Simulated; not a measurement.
## Moving the knobs of a GW run on Bi2Se3 (Paraguanajuatite)

A base run on Bi2Se3 (Paraguanajuatite), then changed inputs.

Calculated with an electronic-structure code; G0W0 on PBE, plane waves, PAW; PAW set soft_1.

This is a report of a sequence of runs, with most program output left out.

### 1. Starting point

The structure is trigonal, space group R-3m (No. 166). The conventional cell has a = 4.143 Å, b = 4.143 Å, c = 28.636 Å, α = 90.00°, β = 90.00°, γ = 120.00°. Bi has 6 Se at 2.85 to 3.07 Å nearest. Nearest to Se lie 6 Bi at 3.07 Å. Nearest to Se lie 3 Bi at 2.85 Å. Farther neighbours and most contacts between anions are not listed.

Structure file:

```cif
data_structure
_symmetry_space_group_name_H-M 'R-3m:H'
_symmetry_Int_Tables_number 166
_cell_length_a 4.1430
_cell_length_b 4.1430
_cell_length_c 28.6360
_cell_angle_alpha 90.000
_cell_angle_beta 90.000
_cell_angle_gamma 120.000
_cell_volume 425.67
loop_
_atom_site_label
_atom_site_type_symbol
_atom_site_symmetry_multiplicity
_atom_site_Wyckoff_symbol
_atom_site_fract_x
_atom_site_fract_y
_atom_site_fract_z
_atom_site_occupancy
Bi1 Bi 6 c 0.66667 0.33333 0.73413 1
Se1 Se 3 a 0.00000 0.00000 0.00000 1
Se2 Se 6 c 0.33333 0.66667 0.87837 1
```

The cell and positions come from the Crystallography Open Database and are kept as given unless a step says otherwise. Spin-orbit coupling is left out unless a step names it.

### 2. The base run: 4×4×4 mesh, 322 empty bands, screening to 100 eV, PAW set soft_1 files

Now the one-shot GW correction: screening in the RPA, then the self-energy of the levels asked for. This step takes PAW set soft_1 files.

Contents of input.yaml:

```yaml
crystal:
  lattice:
    - [2.0715, 1.1959810826, 9.5453333333]
    - [-2.0715, 1.1959810826, 9.5453333333]
    - [0.0, -2.3919621653, 9.5453333333]
  atoms:
    - { symbol: Bi, position: [0.4008, 0.4008, 0.4008] }
    - { symbol: Bi, position: [0.5992, 0.5992, 0.5992] }
    - { symbol: Se, position: [0.0, 0.0, 0.0] }
    - { symbol: Se, position: [0.2117, 0.2117, 0.2117] }
    - { symbol: Se, position: [0.7883, 0.7883, 0.7883] }
kpoints:
  mp_grid: { grid: [4, 4, 4] }
hamiltonian:
  xc: pbe
  pseudopotentials: { kind: paw, paw: { folder: soft_1 } }
scf:
  occupations: { method: fixed }
gw:
  n_empty_bands: 322
  ecut_chi: 100
  qp_bands: [v2, c2]
  qp_kpoints: band_edges
  screening: { model: contour_deformation }
```

The run is started by

```console
$ dft run input.yaml --threads 2 --pin off --max-ram 92160MiB --backend cuda --events-out ev --progress --plain --runs-dir out --devices 1 --max-vram 13GiB
```

Elapsed: 45 s, on 1 × NVIDIA H100 80GB HBM3 (shared by 6 runs) with 2 threads of AMD EPYC 7R13 (Zen 3), shared host; peak memory 1.6 GiB; 71 s of CPU time.

Numbers from this step:

- bands summed: 361
- RPA ε∞ on this mesh (eigenvalues): 21.12, 21.12, 49.79
- plane waves in the screening matrix: 321
- q-points in the mesh: 64
- G0W0 gap on the mesh: 0.4331 eV
- k of the valence top: 0, 0, 0
- k of the conduction bottom: 0, 0, 0
- starting gap on the mesh: 0.2319 eV
- Z at the valence top: 0.7385
- Z at the conduction bottom: 0.7700
- least direct G0W0 gap on the computed points: 0.4331 eV

The gap on the mesh goes from 0.23 eV to 0.43 eV, a correction of +0.20 eV. The program marks an edge row as in doubt. Between the two edge states, bare exchange in place of the xc potential would open the gap by 3.50 eV, and correlation takes back 3.30 eV.

### 3. Variant: potentials

Other atomic data (norm-conserving) test the pseudisation: the cutoff goes from 420 to 1170.09 eV, with the same valence electrons.

This step: G0W0 on PBE, plane waves, norm-conserving pseudopotentials.

input.yaml, as its differences from that of step 2:

```diff
@@ -15,3 +15,3 @@
   xc: pbe
-  pseudopotentials: { kind: paw, paw: { folder: soft_1 } }
+  pseudopotentials: { kind: nc }
 scf:
```

Elapsed: 81 s, on 1 × NVIDIA H100 80GB HBM3 (shared by 6 runs) with 2 threads; peak memory 2.8 GiB; 2.1 min of CPU time.

The G0W0 gap on the mesh is 0.421 eV.

Against the base:

```csv
setting,base,variant
files,PAW set soft_1,norm-conserving
```

```csv
quantity,variant,base
starting gap on the mesh,0.222,0.232
G0W0 gap on the mesh,0.421,0.433
least direct G0W0 gap on the computed points,0.421,0.433
Z at the valence top,0.736,0.738
Z at the conduction bottom,0.767,0.770
```

### 4. Variant: potentials

This step: G0W0 on PBE, plane waves, PAW.

input.yaml, as its differences from that of step 3:

```diff
@@ -15,3 +15,3 @@
   xc: pbe
-  pseudopotentials: { kind: nc }
+  pseudopotentials: { kind: paw, source: dft }
 scf:
```

Elapsed: 60 s, on 1 × NVIDIA H100 80GB HBM3 (shared by 6 runs) with 2 threads; peak memory 1.8 GiB; 93 s of CPU time.

The G0W0 gap on the mesh is 0.419 eV.

Against the base:

```csv
setting,base,variant
files,PAW set soft_1,hard PAW
```

```csv
quantity,variant,base
starting gap on the mesh,0.232,0.232
G0W0 gap on the mesh,0.419,0.433
least direct G0W0 gap on the computed points,0.419,0.433
Z at the valence top,0.739,0.738
Z at the conduction bottom,0.770,0.770
```

### 5. Outcome

```
base       : 0.43 eV, 45 s
potentials : 0.42 eV, 81 s
potentials : 0.42 eV, 60 s
```

In words: Potentials: the gap moves by −0.01 eV (the plane-wave cutoff goes from 420 to 1170.09 eV). Potentials: the gap moves by −0.01 eV (the plane-wave cutoff goes from 420 to 580 eV). All runs here use a coarse mesh and modest cutoffs; they test settings and are not final values. Where an edge is built on 6p states of lead, bismuth or thallium, scalar-relativistic gaps usually stand too wide, by a few tenths to over one eV. With atoms this heavy and so narrow a gap, spin-orbit coupling can invert the bands. These scalar-relativistic gaps are then model values, not to be set against experiment, and a spin-orbit change taken from DFT can't simply be added. The RPA ε∞ on this mesh reaches over 25; with a narrow direct gap a coarse mesh can overstate it, and the correction is then too small. The program marks a band-edge row as in doubt, so the gap is less sure than its digits.

[Paths, hosts, dates, memory and timing lines, banners, echoed tables and standing remarks are left out of the program output.]

[Logs are printed without paths, hosts, clocks, repeated set-up lines and the standing remarks that a program may print on its own settings, such as how far it seeks lower states.]

[Runs of the session that timed out or met a known fault of the program may be left out.]

[Cells called generated may have been cut or substituted from an entry of the Crystallography Open Database or the Materials Project.]

[Hosts, paths, dates, database ids (printed as entryN), source tags and the programs' standing remarks are cut or masked in the printed files.]
